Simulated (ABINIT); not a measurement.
# A GW chain in ABINIT: BeSe (F-43m)

Aim: the G0W0 gap of BeSe (F-43m) on PBE, step by step.

Main program and level: ABINIT 10.8.3; PBE and many-body steps on it, plane waves.

Report form: the programs' logs are mostly left out.

The database entry behind the starting cell differs from later determinations by our own check (about 1.3 % short), so it need not match the best structure at ambient conditions.

**1. The structure**

Symmetry: F-43m, No. 216, cubic system. Conventional cell: a = 5.070 Å, b = 5.070 Å, c = 5.070 Å, α = 90.00°, β = 90.00°, γ = 90.00°. Be has 4 Se at 2.20 Å nearest. Nearest to Se lie 4 Be at 2.20 Å. Farther neighbours and most contacts between anions are not listed.

The cell and positions come from the Crystallography Open Database and are kept as given unless a step says otherwise.

**2. Ground state**

This step: ABINIT 10.8.3; DFT, PBE, plane waves, norm-conserving pseudopotentials.

The ground-state density comes first.

The input, run.abi:

```
acell 3*1.0 Angstrom
rprim 
  -0.000000000000 2.535000000000 2.535000000000
  2.535000000000 0.000000000000 2.535000000000
  2.535000000000 2.535000000000 -0.000000000000
ntypat 2
znucl 4 34
natom 2
typat 1 2
xred 
  0.000000000000 0.000000000000 0.000000000000
  0.250000000000 0.250000000000 0.250000000000
pp_dirpath "pseudos"
pseudos "Be.upf, Se.upf"
ecut 39
ngkpt 8 8 8
nshiftk 1
shiftk 0 0 0
kptopt 1
chksymbreak 0
nband 15
occopt 1
tolvrs 1e-10
nstep 60
prtwf 0
optforces 0
optstress 0
indata_prefix "in"
outdata_prefix "out"
tmpdata_prefix "tmp"
```

The run is started by

```console
$ OMP_NUM_THREADS=1 mpirun -n 4 abinit run.abi > log
```

It took 11 s on 4 MPI ranks of Arm Neoverse V2, shared host; peak memory 0.3 GiB; 43 s of CPU time.

This step gave:

```yaml
total_energy: -3680.2929 eV
gap: 2.536 eV
k_of_the_valence_top: 0, 0, 0
k_of_the_conduction_bottom: 0.5, 0.5, 0
least_direct_gap: 4.698 eV
```

The gap is indirect, with the least direct gap 2.16 eV higher.

**3. Bands along the symmetry lines**

The cheap functional maps the bands first; the places of the edges decide which points the dearer methods must see.

The input, run.abi:

```
acell 3*1.0 Angstrom
rprim 
  -0.000000000000 2.535000000000 2.535000000000
  2.535000000000 0.000000000000 2.535000000000
  2.535000000000 2.535000000000 -0.000000000000
ntypat 2
znucl 4 34
natom 2
typat 1 2
xred 
  0.000000000000 0.000000000000 0.000000000000
  0.250000000000 0.250000000000 0.250000000000
pp_dirpath "pseudos"
pseudos "Be.upf, Se.upf"
ecut 39
iscf -2
irdden 1
kptopt 0
nkpt 50
kpt 
  0.00000000 0.00000000 0.00000000
  -0.06250000 -0.06250000 0.00000000
  -0.12500000 -0.12500000 0.00000000
  -0.18750000 -0.18750000 0.00000000
  -0.25000000 -0.25000000 0.00000000
  -0.31250000 -0.31250000 0.00000000
  -0.37500000 -0.37500000 0.00000000
  -0.43750000 -0.43750000 0.00000000
  -0.50000000 -0.50000000 0.00000000
  -0.48437500 -0.48437500 0.03125000
  -0.46875000 -0.46875000 0.06250000
  -0.45312500 -0.45312500 0.09375000
  -0.43750000 -0.43750000 0.12500000
  -0.42187500 -0.42187500 0.15625000
  -0.40625000 -0.40625000 0.18750000
  -0.39062500 -0.39062500 0.21875000
  -0.37500000 -0.37500000 0.25000000
  -0.37500000 0.00000000 0.37500000
  -0.32812500 0.00000000 0.32812500
  -0.28125000 0.00000000 0.28125000
  -0.23437500 0.00000000 0.23437500
  -0.18750000 0.00000000 0.18750000
  -0.14062500 0.00000000 0.14062500
  -0.09375000 0.00000000 0.09375000
  -0.04687500 0.00000000 0.04687500
  0.00000000 0.00000000 0.00000000
  0.00000000 0.00000000 0.06250000
  0.00000000 0.00000000 0.12500000
  0.00000000 0.00000000 0.18750000
  0.00000000 0.00000000 0.25000000
  0.00000000 0.00000000 0.31250000
  0.00000000 0.00000000 0.37500000
  0.00000000 0.00000000 0.43750000
  0.00000000 0.00000000 0.50000000
  -0.06250000 -0.03125000 0.46875000
  -0.12500000 -0.06250000 0.43750000
  -0.18750000 -0.09375000 0.40625000
  -0.25000000 -0.12500000 0.37500000
  -0.31250000 -0.15625000 0.34375000
  -0.37500000 -0.18750000 0.31250000
  -0.43750000 -0.21875000 0.28125000
  -0.50000000 -0.25000000 0.25000000
  -0.50000000 -0.28125000 0.21875000
  -0.50000000 -0.31250000 0.18750000
  -0.50000000 -0.34375000 0.15625000
  -0.50000000 -0.37500000 0.12500000
  -0.50000000 -0.40625000 0.09375000
  -0.50000000 -0.43750000 0.06250000
  -0.50000000 -0.46875000 0.03125000
  -0.50000000 -0.50000000 0.00000000
istwfk *1
nband 17
nbdbuf 2
tolwfr 1e-08
nstep 40
prtwf 0
prtvol 0
indata_prefix "in"
outdata_prefix "out"
tmpdata_prefix "tmp"
```

It took 8.6 s on 4 MPI ranks; peak memory 0.28 GiB; 34 s of CPU time.

Numbers from this step:

| Property | Result |
| --- | --- |
| gap | 2.536 eV |
| k of the valence top | 0, 0, 0 |
| k of the conduction bottom | -0.5, -0.5, 0 |
| least direct gap | 4.698 eV |

The gap is 2.536 eV, as in the run before at this level.

Electronic bands along the path, in eV, zero at the top of the highest filled band:

```
    point  band 7  band 8  band 9  band 10  band 11  band 12  band 13  band 14
        Γ  -14.09    0.00    0.00     0.00     4.70     5.02     5.02     5.02
  halfway  -13.27   -3.03   -1.75    -1.75     3.75     5.88     8.19     8.19
        X  -12.14   -5.30   -2.81    -2.81     2.54     4.20    12.10    12.10
  halfway  -12.13   -5.18   -3.37    -2.69     3.05     4.86    11.39    11.53
        U  -12.15   -4.85   -4.26    -2.35     3.72     6.93     9.95    10.39
jump to K  -12.15   -4.85   -4.26    -2.35     3.72     6.93     9.95    10.39
  halfway  -13.21   -3.79   -2.32    -0.66     5.47     6.23     6.70     8.00
        Γ  -14.09    0.00    0.00     0.00     4.70     5.02     5.02     5.02
  halfway  -13.48   -3.55   -0.67    -0.67     4.64     5.96     5.96     8.65
        L  -12.64   -5.98   -1.14    -1.14     4.51     6.00     6.00    10.15
  halfway  -12.39   -5.47   -3.00    -1.99     5.51     5.84     8.56     9.93
        W  -12.10   -4.58   -4.03    -3.50     6.20     7.30     7.40     8.30
  halfway  -12.12   -5.06   -3.32    -3.19     3.79     5.27    10.28    10.81
        X  -12.14   -5.30   -2.81    -2.81     2.54     4.20    12.10    12.10
```

**4. Empty states on the mesh, 4×4×4 mesh, 32 bands**

The sums over transitions need many empty states on a uniform mesh; this step solves for them.

The input, run.abi:

```
acell 3*1.0 Angstrom
rprim 
  -0.000000000000 2.535000000000 2.535000000000
  2.535000000000 0.000000000000 2.535000000000
  2.535000000000 2.535000000000 -0.000000000000
ntypat 2
znucl 4 34
natom 2
typat 1 2
xred 
  0.000000000000 0.000000000000 0.000000000000
  0.250000000000 0.250000000000 0.250000000000
pp_dirpath "pseudos"
pseudos "Be.upf, Se.upf"
ecut 39
ngkpt 4 4 4
nshiftk 1
shiftk 0 0 0
kptopt 1
chksymbreak 0
iscf -2
irdden 1
istwfk *1
nband 32
nbdbuf 4
tolwfr 1e-09
nstep 60
prtvol 0
indata_prefix "in"
outdata_prefix "out"
tmpdata_prefix "tmp"
```

It took 4.1 s on 4 MPI ranks; peak memory 0.26 GiB.

Numbers from this step:

* gap: 2.536 eV
* k of the valence top: 0, 0, 0
* k of the conduction bottom: 0.5, 0.5, 0
* least direct gap: 4.698 eV
* k points computed: 8
* lowest point of the top converged band, above the valence top: 28.72 eV

On this mesh the gap is 2.536 eV.

**5. Screening, 4×4×4 mesh, 28 bands, screening to 87.1 eV**

The RPA dielectric matrix is built and inverted for each q.

This step: RPA screening on PBE, plane waves, norm-conserving pseudopotentials.

Edit run.abi of step 4 so:

```diff
@@ -20,10 +20,11 @@
 chksymbreak 0
-iscf -2
-irdden 1
 istwfk *1
-nband 32
-nbdbuf 4
-tolwfr 1e-09
-nstep 60
-prtvol 0
+occopt 1
+irdwfk 1
+optdriver 3
+nband 28
+ecuteps 3.2
+inclvkb 2
+awtr 1
+symchi 1
 indata_prefix "in"
```

Run time: 3.8 s. Hardware: 4 MPI ranks; peak memory 0.4 GiB; 15 s of CPU time.

This step gave:

| Property | Result |
| --- | --- |
| ε∞ with local fields, on this mesh, along the program's q direction | 6.914 |
| the same without local fields | 7.894 |
| plasma frequency | 29.09 eV |
| plane waves in the screening matrix | 59 |

Local fields lower ε∞ by 12 %. On a Γ-centred mesh this coarse the value itself is usually too large, while a short band sum pulls it down.

**6. Self-energy, 4×4×4 mesh, 28 bands, screening to 87.1 eV**

The self-energy is evaluated for the states that the input lists, and the levels follow from it, in one-shot runs by the linearised quasiparticle equation.

This step: G0W0 on PBE, plane waves, norm-conserving pseudopotentials.

Edit run.abi of step 5 so:

```diff
@@ -23,8 +23,17 @@
 irdwfk 1
-optdriver 3
+optdriver 4
 nband 28
+gwcalctyp 0
+ecutsigx 39
+symsigma 1
+nkptgw 2
+kptgw 
+  0.0000000000 0.0000000000 0.0000000000
+  0.5000000000 0.5000000000 0.0000000000
+bdgw 
+  8 14
+  9 12
 ecuteps 3.2
-inclvkb 2
-awtr 1
-symchi 1
+irdscr 1
+ppmodel 1
 indata_prefix "in"
```

The job ended after 2.3 s (4 MPI ranks; peak memory 0.14 GiB; 8.7 s of CPU time).

Numbers from this step:

```
G0W0 gap on the points computed              : 4.21 eV
starting gap on the mesh                     : 2.536 eV
k of the valence top                         : 0, 0, 0
k of the conduction bottom                   : 0.5, 0.5, 0
Z at the valence top                         : 0.816
Z at the conduction bottom                   : 0.831
least direct G0W0 gap on the computed points : 6.425 eV
```

The gap on the mesh goes from 2.54 eV to 4.21 eV, a correction of +1.67 eV.

Limits: finite bands, cutoff and mesh; exchange with frozen shells missing; no spin-orbit coupling; coarse k mesh. v1 is the top filled band, c1 the lowest empty one. The levels before and after the correction (eV, zero at the valence-band top of each column):

```
           conduction bottom  valence top
Kohn-Sham               2.54         0.00
     G0W0               4.21         0.00
```

|  | level | energy (eV) |
| --- | --- | --- |
| Kohn-Sham | Γ v3-v1 | 0.000 |
| Kohn-Sham | Γ c1 | 4.698 |
| Kohn-Sham | Γ c2-c4 | 5.024 |
| Kohn-Sham | (0.5 0.5 0) v2-v1 | -2.810 |
| Kohn-Sham | (0.5 0.5 0) c1 | 2.536 |
| Kohn-Sham | (0.5 0.5 0) c2 | 4.200 |
| G0W0 | Γ v3-v1 | 0.000 |
| G0W0 | Γ c1 | 6.425 |
| G0W0 | Γ c2-c4 | 7.255 |
| G0W0 | (0.5 0.5 0) v2-v1 | -2.870 |
| G0W0 | (0.5 0.5 0) c1 | 4.210 |
| G0W0 | (0.5 0.5 0) c2 | 6.195 |

**7. Where the time went**

Times are wall times on 4 MPI ranks of Arm Neoverse V2, shared host, good to a factor of about two.

| step | time | share | memory (GiB) |
| --- | --- | --- | --- |
| ground state | 11 s | 37 % | 0.3 |
| bands along the symmetry lines | 8.6 s | 29 % | 0.28 |
| empty states on the mesh | 4.1 s | 14 % | 0.26 |
| screening | 3.8 s | 13 % | 0.4 |
| self-energy | 2.3 s | 8 % | 0.14 |

**8. Results**

```json
{"PBE gap": "2.54 eV, indirect", "G0W0 gap on the mesh": "4.21 eV", "GW settings": "4×4×4 mesh, 28 bands, screening to 87.1 eV, Godby-Needs plasmon pole", "known limits": "not at the basis limit; exchange with frozen shells missing; no spin-orbit coupling; coarse k mesh"}
```

In words: G0W0 moves the gap on the mesh from 2.54 eV to 4.21 eV (+1.67 eV), with Z of 0.82 and 0.83 at the edges. Local fields lower the RPA ε∞ on this mesh from 7.89 to 6.91; a Γ-centred mesh this coarse tends to raise both, most where the direct gap is narrow, while a short band sum lowers them. Only 2 of the mesh's irreducible points were corrected, so a valley elsewhere could overtake. Bands and cutoff are finite, so the gap is not at the basis limit. The miss can reach some tenths of an eV and take either sign; the mesh is an error of its own. In the G0W0 run levels were corrected at 2 k points alone, so a gap called «on the mesh» is the least over those, and an edge elsewhere would be missed. The 4×4×4 mesh is coarse for this cell, which bears on the long-range parts of exchange and screening. The norm-conserving file of at least one element keeps a d shell over frozen s and p shells of the same row. Exchange with those shells is missing from the self-energy, an error of 0.3 to 0.9 eV in cases checked, whose sign depends on which edge lies on those atoms. The many-body steps are scalar-relativistic: spin-orbit coupling is not in them.

[Paths, hosts, dates, memory and timing lines, banners, echoed tables and standing remarks are left out of the program output.]

[Logs are printed without paths, hosts, clocks, repeated set-up lines and the standing remarks that a program may print on its own settings, such as how far it seeks lower states.]

[Runs of the session that timed out or met a known fault of the program may be left out.]

[Hosts, paths, dates, database ids (printed as entryN), source tags and the programs' standing remarks are cut or masked in the printed files.]

[G0W0 gaps are taken among the corrected bands and points alone; a level outside them can change the order at an edge.]

[Where the unnamed code stands beside ABINIT at settings called matched, ABINIT's density can come from a denser mesh and the files from another edition; pairs whose starting gaps differed by over 0.03 eV were left out, so agreement reads better than it is.]
